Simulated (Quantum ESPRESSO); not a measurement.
# O K-edge XANES of Nd2O3 (P-3m1), part 4 of 5

Wanted: the O K-edge spectrum of Nd2O3 (P-3m1), site by site, with its photon-energy scale.

Quantum ESPRESSO 7.5; X-ray absorption near-edge structure, plane-wave PAW LDA, one-electron final states by a Lanczos continued fraction.

So far. Step 10 (Spectrum with FCH, O atom 3): The hole costs E(hole) − E(ground) = 521.44 eV, and the lowest empty level of the hole cell lies at 13.33 eV, which puts the zero at 534.77 eV. One term is added: -8.83 eV, since the hole is spin-paired here and a spin-polarised one costs that much less in the free atom (computed apart). The photon energy is then 525.94 eV.

### Step 14. Supercell with FCH, O atom 4

Level of this step: plane-wave PAW DFT, LDA, scalar-relativistic, self-consistent field (Quantum ESPRESSO).

The holes are 6.7 Å apart. The excited electron is left out and a uniform background balances the charge.

scf.in reads:

```
&control
   calculation='scf', prefix='x', pseudo_dir='../pp', outdir='tmp', tprnfor=.true.
/
&system
   ibrav=0, nat=15, ntyp=3, nbnd=64
   ecutwfc=50, ecutrho=360
   occupations='fixed'
   tot_charge=1
/
&electrons
   conv_thr=1.5e-07, electron_maxstep=120
   mixing_beta=0.5
/
ATOMIC_SPECIES
Nd 1.0 Nd.lda-spdn-kjpaw.UPF
O 1.0 O.lda-n-kjpaw.UPF
O0 1.0 O.lda-n-kjpaw-1sch.UPF
CELL_PARAMETERS angstrom
  5.77074349 3.33174031 0.00000000
  0.00000000 -6.66348061 0.00000000
  1.92358116 3.33174031 -6.02041543
ATOMIC_POSITIONS crystal
Nd   0.08262002 0.58404665 0.75213994
Nd   0.41595335 0.25071331 0.75213994
Nd   0.74928669 0.91737998 0.75213994
Nd   0.58404665 0.74928669 0.24786006
Nd   0.91737998 0.41595335 0.24786006
Nd   0.25071331 0.08262002 0.24786006
O    0.00000000 0.00000000 0.00000000
O    0.33333333 0.66666667 0.00000000
O    0.66666667 0.33333333 0.00000000
O0   0.21505428 0.45161239 0.35483716
O    0.54838761 0.11827905 0.35483716
O    0.88172095 0.78494572 0.35483716
O    0.45161239 0.88172095 0.64516284
O    0.78494572 0.54838761 0.64516284
O    0.11827905 0.21505428 0.64516284
K_POINTS automatic
4 4 4 0 0 0
```

Started as:

```
$ OMP_NUM_THREADS=1 mpirun --oversubscribe --bind-to none -np 4 pw.x -nk 4 -in scf.in > scf.out
```

What it wrote:

```text
     [... banner and references ...]
[banner, memory and clock lines left out]
using ibrav=0 with symmetry is DISCOURAGED, use correct ibrav instead

     G-vector sticks info

     bravais-lattice index     =            0
     lattice parameter (alat)  =      12.5922  a.u.
     unit-cell volume          =    1562.2696 (a.u.)^3
     number of atoms/cell      =           15
     number of atomic types    =            3
     number of electrons       =       120.00
[...]
Forces acting on atoms (cartesian axes, Ry/au):

     atom    1 type  1   force =     0.00000000    0.00000000   -0.05358526
     atom    2 type  1   force =     0.00000000   -0.00000000    0.02475090
     atom    3 type  1   force =    -0.00000000    0.00000000    0.01233865
[...]
atom   14 type  2   force =     0.02049094    0.01190809    0.01617311
     atom   15 type  2   force =     0.00006724   -0.02369973    0.01617311

     Total force =     0.152078     Total SCF correction =     0.000357

     XML data file, charge density, pseudopotentials, collected wavefunctions
[key lines of the parts left out:]
!    total energy              =   -3293.43531239 Ry
convergence has been achieved in  18 iterations
```

Elapsed: 78 s, on 4 MPI ranks of AMD EPYC 9R14 (Zen 4), shared host; peak memory 0.39 GiB; 5.2 min of CPU time.

Energy with the hole: -1588022.263 eV, cores included.

### Step 15. Spectrum with FCH, O atom 4

xspectra.in reads:

```
&input_xspectra
   calculation='xanes_dipole', edge='K'
   prefix='x', outdir='tmp', xiabs=3, xe0=11.2868
   xonly_plot=.false., x_save_file='xanes.sav'
   xniter=3000, xcheck_conv=20, xerror=0.005
   xcoordcrys=.false., xepsilon(1)=1, xepsilon(2)=0, xepsilon(3)=0
/
&plot
   xnepoint=413, xemin=-10, xemax=45, terminator=.true., cut_occ_states=.true.
   xgamma=0.4
/
&pseudos
   filecore='../O.wfc'
/
&cut_occ
   cut_desmooth=0.1, cut_stepl=0.05, cut_stepu=0.05, cut_ierror=1e-5
/
4 4 4 0 0 0
```

Started as:

```
$ OMP_NUM_THREADS=1 mpirun --oversubscribe --bind-to none -np 4 xspectra.x -nk 4 -in xspectra.in > xspectra.out
```

What it wrote:

```text
     [... banner and references ...]
Reading input_file

     calculation: xanes_dipole

     xepsilon  [cartesian coordinates]:   1.000000   0.000000   0.000000

     xonly_plot: FALSE
        => complete calculation: Lanczos + spectrum plot

     filecore (core-wavefunction file): ../O.wfc

     main plot parameters:
        cut_occ_states: TRUE
        gamma_mode:  constant
        -> using xgamma [eV]:  0.40
        xemin [eV]: -10.00
        xemax [eV]:  45.00
        xnepoint:  413
        xe0 [eV]:  11.286800 (energy zero read in input file)

[...]
Results of STEP 1 successfully written in x_save_file
     x_save_file name:
     ->  xanes.sav
     x_save_file version:  2

     ... End STEP 1 ...

     ... Begin STEP 2 ...

     The spectrum is calculated using the following parameters:
        xe0 [eV]:   11.2868
        the occupied states are elimintate from the spectrum
        xemin [eV]: -10.00
        xemax [eV]:  45.00
        xnepoint:  413
        constant broadening parameter [eV]:    0.400
        Core level energy [eV]:  -543.1
         (from electron binding energy of neutral atoms in X-ray data booklet)

     Cross-section successfully written in xanes.dat

     ... End STEP 2 ...

                                END JOB XSpectra
```

Run time: 2.8 min. Hardware: 4 MPI ranks; peak memory 0.26 GiB; 11 min of CPU time.

The O K spectrum, O atom 4, full core hole (charged cell) (energy from the lowest empty level; intensity scaled to a mean of 1 over the first 20 eV; the points at xe0, where the cut of filled states can leave a spike, are interpolated; polarised curves are means over the symmetry-equivalent atoms):

```csv
E (eV),isotropic,ε ⊥ c,ε ∥ c
-2.00,0.08,0.08,0.09
-1.25,0.13,0.13,0.14
-0.50,0.28,0.28,0.29
0.25,1.03,1.04,1.02
1.00,1.40,1.15,1.90
1.75,1.15,0.88,1.67
2.50,1.07,0.99,1.22
3.25,1.16,1.14,1.20
4.00,1.54,1.57,1.47
4.75,2.48,3.00,1.43
5.50,1.51,1.72,1.08
6.25,0.98,1.11,0.73
7.00,0.72,0.67,0.82
7.75,0.58,0.52,0.69
8.50,0.83,0.81,0.86
9.25,0.86,0.87,0.86
10.00,0.92,0.81,1.12
10.75,1.25,1.11,1.53
11.50,1.11,0.99,1.34
12.25,0.86,0.70,1.17
13.00,0.83,0.74,1.02
13.75,0.82,0.83,0.80
14.50,0.90,1.05,0.61
15.25,0.76,0.91,0.44
16.00,0.64,0.76,0.40
16.75,0.68,0.77,0.49
17.50,0.68,0.78,0.47
18.25,0.79,0.90,0.57
19.00,0.73,0.75,0.67
19.75,0.77,0.71,0.89
20.50,0.81,0.72,0.99
21.25,0.96,0.83,1.23
22.00,1.13,1.04,1.30
22.75,1.02,1.02,1.01
23.50,0.94,0.88,1.05
24.25,0.74,0.70,0.82
25.00,0.67,0.63,0.76
25.75,0.60,0.56,0.66
26.50,0.57,0.60,0.50
27.25,0.58,0.63,0.47
28.00,0.60,0.68,0.45
28.75,0.59,0.65,0.47
29.50,0.60,0.70,0.42
30.25,0.72,0.85,0.45
31.00,0.68,0.79,0.48
31.75,0.62,0.66,0.54
```

Main maxima below 24 eV (height): 0.8 eV (1.42), 4.8 eV (2.53), 10.8 eV (1.26), 14.6 eV (0.91), 18.3 eV (0.79) and 21.9 eV (1.14). 

The hole costs E(hole) − E(ground) = 521.68 eV, and the lowest empty level of the hole cell lies at 13.15 eV, which puts the zero at 534.83 eV. With the free-atom term of -8.83 eV for this edge, the photon energy is 526.00 eV.

### Step 16. Another broadening

The final state's lifetime shortens with energy, so measured features broaden above the edge; the saved Lanczos coefficients are redrawn with a width that grows.

xspectra_plot.in reads:

```
&input_xspectra
   calculation='xanes_dipole', edge='K'
   prefix='x', outdir='tmp', xiabs=3, xe0=11.2868
   xonly_plot=.true., x_save_file='xanes.sav'
   xniter=3000, xcheck_conv=20, xerror=0.005
   xcoordcrys=.false., xepsilon(1)=1, xepsilon(2)=0, xepsilon(3)=0
/
&plot
   xnepoint=413, xemin=-10, xemax=45, terminator=.true., cut_occ_states=.true.
   gamma_mode='variable', gamma_energy(1)=4, gamma_energy(2)=25, gamma_value(1)=0.3, gamma_value(2)=2.5
/
&pseudos
   filecore='../O.wfc'
/
&cut_occ
   cut_desmooth=0.1, cut_stepl=0.05, cut_stepu=0.05, cut_ierror=1e-5
/
4 4 4 0 0 0
```

Started as:

```
$ OMP_NUM_THREADS=1 xspectra.x -in xspectra_plot.in > xspectra_plot.out
```

What it wrote:

```text
     [... banner and references ...]
Reading input_file
     -------------------------------------------------------------------------

     calculation: xanes_dipole

     xonly_plot: TRUE
        => only the spectrum plot

     main plot parameters:
        cut_occ_states: TRUE
        gamma_mode:  variable
        -> first, constant up to point ( 4.00, 0.30) [eV]
        -> then, linear up to point (25.00, 2.50) [eV]
        -> finally, constant up to xemax
        xemin [eV]: -10.00
        xemax [eV]:  45.00
        xnepoint:  413
[...]
xemin [eV]: -10.00
        xemax [eV]:  45.00
        xnepoint:  413
        energy-dependent broadening parameter:
         -> first, constant up to point ( 4.00, 0.30) [eV]
         -> then, linear up to point (25.00, 2.50) [eV]
         -> finally, constant up to xemax
        Core level energy [eV]:  -543.1
         (from electron binding energy of neutral atoms in X-ray data booklet)

     Cross-section successfully written in xanes.dat

     -------------------------------------------------------------------------
                                END JOB XSpectra
     -------------------------------------------------------------------------
[key lines of the parts left out:]
Fermi level [eV]:   9.4250
```

Run time: 2.7 s. Hardware: 1 MPI rank; peak memory 0.05 GiB.

With a Lorentzian half width 0.3 eV up to 4 eV, rising linearly to 2.5 eV at 25 eV (counted from xe0, 1.9 eV below the zero used here), the maxima are 0.8 eV (1.54), 4.8 eV (2.12), 10.8 eV (1.01) and 21.8 eV (0.82).

### Step 17. The atom with a core hole

The transition-state run needs a data set with half a core electron removed.

O.lda-n-kjpaw-1shch.ld1.in reads:

```
&input
   title='O', zed=8., rel=1, iswitch=3, dft='PZ',
   config='1s1.5 2s2 2p4.5'
/
&inputp
   file_pseudopw='O.lda-n-kjpaw-1shch.UPF', author='',
   lpaw=.true.,
   pseudotype=3,
   lloc=-1,
   rcloc=1.1,
   which_augfun='PSQ',
   rmatch_augfun_nc=.true.,
   nlcc=.true.,
   new_core_ps=.true.,
   rcore=0.7,
   tm=.true.,
   zval=6.5,
   lgipaw_reconstruction=.true., use_paw_as_gipaw=.true.
/
4
2S  1  0  2.00  0.00  1.00  1.30  0.0
2S  1  0  0.00  1.00  1.00  1.30  0.0
2P  2  1  4.50  0.00  0.90  1.35  0.0
2P  2  1  0.00  0.05  0.90  1.35  0.0
```

Started as:

```
$ ld1.x < O.lda-n-kjpaw-1shch.ld1.in > O.lda-n-kjpaw-1shch.ld1.out
```

What it wrote:

```text
     [... banner and references ...]
PAW data will be used for GIPAW calculation
     --------------------------- All-electron run ----------------------------

     O
     scalar relativistic calculation

     atomic number is  8.00
     dft =PZ   lsd =0 sic =0 latt =0  beta=0.20 tr2=1.0E-14
     Exchange-correlation= PZ
                           (   1   1   0   0   0   0   0)
     mesh =1095 r(mesh) =  99.04343 a.u. xmin = -7.00 dx = 0.01250
     1 Ry =  13.60569312 eV, c = 137.03599908

     n l     nl                  e(Ry)          e(Ha)          e(eV)
[...]
2 1     2P   1( 4.50)       -0.76947       -0.76948        0.00001

     eps = 2.4E-17  iter =  4

     Etot =    -130.075694 Ry,     -65.037847 Ha,   -1769.769971 eV
     Etotps =   -44.927355 Ry,     -22.463677 Ha,    -611.267805 eV

     Ekin =      40.340910 Ry,      20.170455 Ha,     548.866042 eV
     Encl =    -105.243412 Ry,     -52.621706 Ha,   -1431.909565 eV
     Ehrt =      34.026261 Ry,      17.013130 Ha,     462.950861 eV
     Ecxc =     -14.051114 Ry,      -7.025557 Ha,    -191.175143 eV
     (Ecc =      -0.129215 Ry,      -0.064608 Ha,      -1.758062 eV)

     ---------------------- End of pseudopotential test ----------------------
```

Elapsed: 0.91 s, on 1 MPI rank; peak memory 0.12 GiB.

### Step 18. Supercell with HCH, O atom 3

The holes are 6.7 Å apart. Half a hole is Slater's transition state, a compromise that weakens the attraction.

Changed against the first core-hole run: core hole from full to half.

scf.in: that of step 14 with these lines changed.

```diff
@@ -7,3 +7,3 @@
    occupations='fixed'
-   tot_charge=1
+   tot_charge=0.5
 /
@@ -15,4 +15,4 @@
 Nd 1.0 Nd.lda-spdn-kjpaw.UPF
+O0 1.0 O.lda-n-kjpaw-1shch.UPF
 O 1.0 O.lda-n-kjpaw.UPF
-O0 1.0 O.lda-n-kjpaw-1sch.UPF
 CELL_PARAMETERS angstrom
@@ -28,6 +28,6 @@
 Nd   0.25071331 0.08262002 0.24786006
-O    0.00000000 0.00000000 0.00000000
+O0   0.00000000 0.00000000 0.00000000
 O    0.33333333 0.66666667 0.00000000
 O    0.66666667 0.33333333 0.00000000
-O0   0.21505428 0.45161239 0.35483716
+O    0.21505428 0.45161239 0.35483716
 O    0.54838761 0.11827905 0.35483716
```

Started as:

```
$ OMP_NUM_THREADS=1 mpirun --oversubscribe --bind-to none -np 4 pw.x -nk 4 -in scf.in > scf.out
```

What it wrote:

```text
     [... banner and references ...]
[banner, memory and clock lines left out]
using ibrav=0 with symmetry is DISCOURAGED, use correct ibrav instead

     G-vector sticks info

     bravais-lattice index     =            0
     lattice parameter (alat)  =      12.5922  a.u.
     unit-cell volume          =    1562.2696 (a.u.)^3
     number of atoms/cell      =           15
     number of atomic types    =            3
     number of electrons       =       120.00
     number of Kohn-Sham states=           64
     kinetic-energy cutoff     =      50.0000  Ry
     charge density cutoff     =     360.0000  Ry
     scf convergence threshold =      1.5E-07
     mixing beta               =       0.5000
     number of iterations used =            8  plain     mixing
     Exchange-correlation= SLA  PZ   NOGX NOGC
                           (   1   1   0   0   0   0   0)

     celldm(1)=  12.592153  celldm(2)=   0.000000  celldm(3)=   0.000000
     celldm(4)=   0.000000  celldm(5)=   0.000000  celldm(6)=   0.000000

     crystal axes: (cart. coord. in units of alat)
               a(1) = (   0.866025   0.500000   0.000000 )
               a(2) = (   0.000000  -1.000000   0.000000 )
               a(3) = (   0.288675   0.500000  -0.903494 )

     reciprocal axes: (cart. coord. in units 2 pi/alat)
               b(1) = (  1.154701  0.000000  0.368938 )
               b(2) = (  0.577350 -1.000000 -0.368938 )
               b(3) = (  0.000000  0.000000 -1.106814 )

     PseudoPot. #1 for Nd:     Pseudo is Projector augmented-wave + core cor, Zval = 11.0

     ../pp/O.lda-n-kjpaw-1shch.UPF
     Pseudo is Projector augmented-wave + core cor, Zval =  6.5
     Shape of augmentation charge: PSQ
[...]
ethr =  4.04E-09,  avg # of iterations =  2.0

     total energy              =   -3287.18436730 Ry
     estimated scf accuracy    <       0.00000152 Ry

     iteration # 15     ecut=    50.00 Ry     beta= 0.50
     Davidson diagonalization with overlap
     ethr =  1.27E-09,  avg # of iterations =  4.7

     End of self-consistent calculation

          k = 0.0000 0.0000 0.0000 (  9325 PWs)   bands (ev):

   -25.7882 -25.6554 -25.6424 -25.6424 -25.6419 -25.6419  -8.8449  -8.8449
    -8.8312  -8.8312  -8.8230  -8.2066  -7.6085  -7.1129  -7.0705  -6.8107
    -6.8107  -6.7935  -6.7935  -6.7029  -6.7029  -6.6038  -6.5406  -6.5406
[...]
8.0653   8.0653   8.1307   8.1307   8.5224   8.9441   8.9441   9.0797
     9.0797   9.1214   9.1362   9.3681  13.6332  13.6716  13.7751  14.0914

     [... bands of 13 further k-points ...]

     highest occupied, lowest unoccupied level (ev):     9.3681   13.2713

!    total energy              =   -3287.18436771 Ry
     total all-electron energy =   -116737.238081 Ry
     estimated scf accuracy    <       0.00000012 Ry

     The total energy is the sum of the following terms:
     one-electron contribution =     -84.21543673 Ry
     hartree contribution      =     124.63925004 Ry
     xc contribution           =    -477.30239514 Ry
     ewald contribution        =    -602.98944985 Ry
     one-center paw contrib.   =   -2247.31633603 Ry

     convergence has been achieved in  15 iterations

     Forces acting on atoms (cartesian axes, Ry/au):

     atom    1 type  1   force =     0.00006229    0.02221356    0.02694050
     atom    2 type  1   force =     0.01920636   -0.01116073    0.02694050
     atom    3 type  1   force =    -0.01926865   -0.01105283    0.02694050
[...]
atom   14 type  3   force =     0.00195316   -0.00132059   -0.00632664
     atom   15 type  3   force =     0.00016709    0.00235178   -0.00632664

     Total force =     0.087115     Total SCF correction =     0.000502

     XML data file, charge density, pseudopotentials, collected wavefunctions
```

The job ended after 67 s (4 MPI ranks; peak memory 0.39 GiB; 4.5 min of CPU time).

Energy with the hole: -1588291.037 eV, cores included.

### Step 19. Spectrum with HCH, O atom 3

Changed against the first core-hole run: core hole from full to half.

xspectra.in: that of step 15 with these lines changed.

```diff
@@ -2,3 +2,3 @@
    calculation='xanes_dipole', edge='K'
-   prefix='x', outdir='tmp', xiabs=3, xe0=11.2868
+   prefix='x', outdir='tmp', xiabs=2, xe0=11.3197
    xonly_plot=.false., x_save_file='xanes.sav'
```

Started as:

```
$ OMP_NUM_THREADS=1 mpirun --oversubscribe --bind-to none -np 4 xspectra.x -nk 4 -in xspectra.in > xspectra.out
```

What it wrote:

```text
     [... banner and references ...]
Reading input_file

     calculation: xanes_dipole

     xepsilon  [cartesian coordinates]:   1.000000   0.000000   0.000000

     xonly_plot: FALSE
        => complete calculation: Lanczos + spectrum plot

     filecore (core-wavefunction file): ../O.wfc

     main plot parameters:
        cut_occ_states: TRUE
        gamma_mode:  constant
        -> using xgamma [eV]:  0.40
        xemin [eV]: -10.00
        xemax [eV]:  45.00
        xnepoint:  413
        xe0 [eV]:  11.319700 (energy zero read in input file)

[...]
Results of STEP 1 successfully written in x_save_file
     x_save_file name:
     ->  xanes.sav
     x_save_file version:  2

     ... End STEP 1 ...

     ... Begin STEP 2 ...

     The spectrum is calculated using the following parameters:
        xe0 [eV]:   11.3197
        the occupied states are elimintate from the spectrum
        xemin [eV]: -10.00
        xemax [eV]:  45.00
        xnepoint:  413
        constant broadening parameter [eV]:    0.400
        Core level energy [eV]:  -543.1
         (from electron binding energy of neutral atoms in X-ray data booklet)

     Cross-section successfully written in xanes.dat

     ... End STEP 2 ...

                                END JOB XSpectra
```

Wall time 2.6 min (4 MPI ranks); peak memory 0.25 GiB; 10 min of CPU time.

| E (eV) | first run | this run |
| --- | --- | --- |
| -2.0 | 0.08 | 0.07 |
| -1.0 | 0.15 | 0.12 |
| 0.0 | 0.47 | 0.32 |
| 1.0 | 2.24 | 1.42 |
| 2.0 | 1.56 | 1.71 |
| 3.0 | 1.29 | 1.42 |
| 4.0 | 1.34 | 1.31 |
| 5.0 | 1.65 | 1.72 |
| 6.0 | 1.38 | 1.90 |
| 7.0 | 0.75 | 0.99 |
| 8.0 | 0.89 | 0.94 |
| 9.0 | 0.70 | 0.85 |
| 10.0 | 0.47 | 0.51 |
| 11.0 | 0.54 | 0.54 |
| 12.0 | 0.67 | 0.63 |
| 13.0 | 0.67 | 0.65 |
| 14.0 | 0.80 | 0.76 |
| 15.0 | 0.81 | 0.81 |
| 16.0 | 0.61 | 0.57 |
| 17.0 | 0.79 | 0.68 |
| 18.0 | 1.10 | 1.04 |
| 19.0 | 0.89 | 0.82 |
| 20.0 | 0.99 | 0.95 |
| 21.0 | 0.93 | 0.92 |
| 22.0 | 0.88 | 0.91 |
| 23.0 | 0.69 | 0.75 |
| 24.0 | 0.54 | 0.57 |
| 25.0 | 0.48 | 0.50 |
| 26.0 | 0.39 | 0.38 |
| 27.0 | 0.40 | 0.37 |
| 28.0 | 0.47 | 0.42 |
| 29.0 | 0.58 | 0.49 |
| 30.0 | 0.68 | 0.55 |
| 31.0 | 0.73 | 0.60 |
| 32.0 | 0.79 | 0.70 |

Against the first run the r.m.s. difference is 17 %. A shift of +0.2 eV leaves 9 %. The highest intensity below 16 eV goes from 1.1 eV (2.42) to 1.5 eV (2.18).

### Step 20. Cell without a hole, the energy reference

The cell and mesh change for the next run, so it gets a reference energy of its own.

scf.in reads:

```
&control
   calculation='scf', prefix='x', pseudo_dir='../pp', outdir='tmp', tprnfor=.true.
/
&system
   ibrav=0, nat=5, ntyp=2, nbnd=24
   ecutwfc=50, ecutrho=360
   occupations='fixed'
/
&electrons
   conv_thr=5.0e-08, electron_maxstep=120
   mixing_beta=0.5
/
ATOMIC_SPECIES
Nd 1.0 Nd.lda-spdn-kjpaw.UPF
O 1.0 O.lda-n-kjpaw.UPF
CELL_PARAMETERS angstrom
  -1.92358116 -3.33174031 0.00000000
  -3.84716233 0.00000000 0.00000000
  0.00000000 0.00000000 -6.02041543
ATOMIC_POSITIONS crystal
Nd   0.33333333 0.33333333 0.75213994
Nd   0.66666667 0.66666667 0.24786006
O    0.00000000 0.00000000 0.00000000
O    0.33333333 0.33333333 0.35483716
O    0.66666667 0.66666667 0.64516284
K_POINTS automatic
5 5 3 0 0 0
```

Started as:

```
$ OMP_NUM_THREADS=1 mpirun --oversubscribe --bind-to none -np 4 pw.x -nk 4 -in scf.in > scf.out
```

What it wrote:

```text
     [... banner and references ...]
[banner, memory and clock lines left out]
using ibrav=0 with symmetry is DISCOURAGED, use correct ibrav instead

     G-vector sticks info

     bravais-lattice index     =            0
     lattice parameter (alat)  =       7.2701  a.u.
     unit-cell volume          =     520.7565 (a.u.)^3
     number of atoms/cell      =            5
     number of atomic types    =            2
     number of electrons       =        40.00
[...]
Forces acting on atoms (cartesian axes, Ry/au):

     atom    1 type  1   force =     0.00000000    0.00000000    0.01534742
     atom    2 type  1   force =    -0.00000000    0.00000000   -0.01534742
     atom    3 type  2   force =    -0.00000000    0.00000000    0.00000000
     atom    4 type  2   force =     0.00000000    0.00000000    0.00126936
     atom    5 type  2   force =    -0.00000000    0.00000000   -0.00126936

     Total force =     0.021779     Total SCF correction =     0.000053

     XML data file, charge density, pseudopotentials, collected wavefunctions
[key lines of the parts left out:]
!    total energy              =   -1094.01153916 Ry
convergence has been achieved in  12 iterations
```

It took 7.7 s on 4 MPI ranks; peak memory 0.14 GiB; 30 s of CPU time.

[end of part 4 of 5]

[Banner, clock and machine lines of the logs are left out without a mark of their own.]

[Logs are printed without paths, hosts, clocks, repeated set-up lines and the standing remarks that a program may print on its own settings, such as how far it seeks lower states.]

[Hosts, paths, dates, database ids (printed as entryN), source tags and the programs' standing remarks are cut or masked in the printed files.]

[Lists of maxima count a maximum above −3 eV only where it reaches 4 % of the highest in the window and stands out from its surroundings by 2 % of it (1.5 % where it reaches 55 %); shoulders and weaker maxima are passed over, and of the rest the first, up to two pre-edge ones and the few strongest are named.]
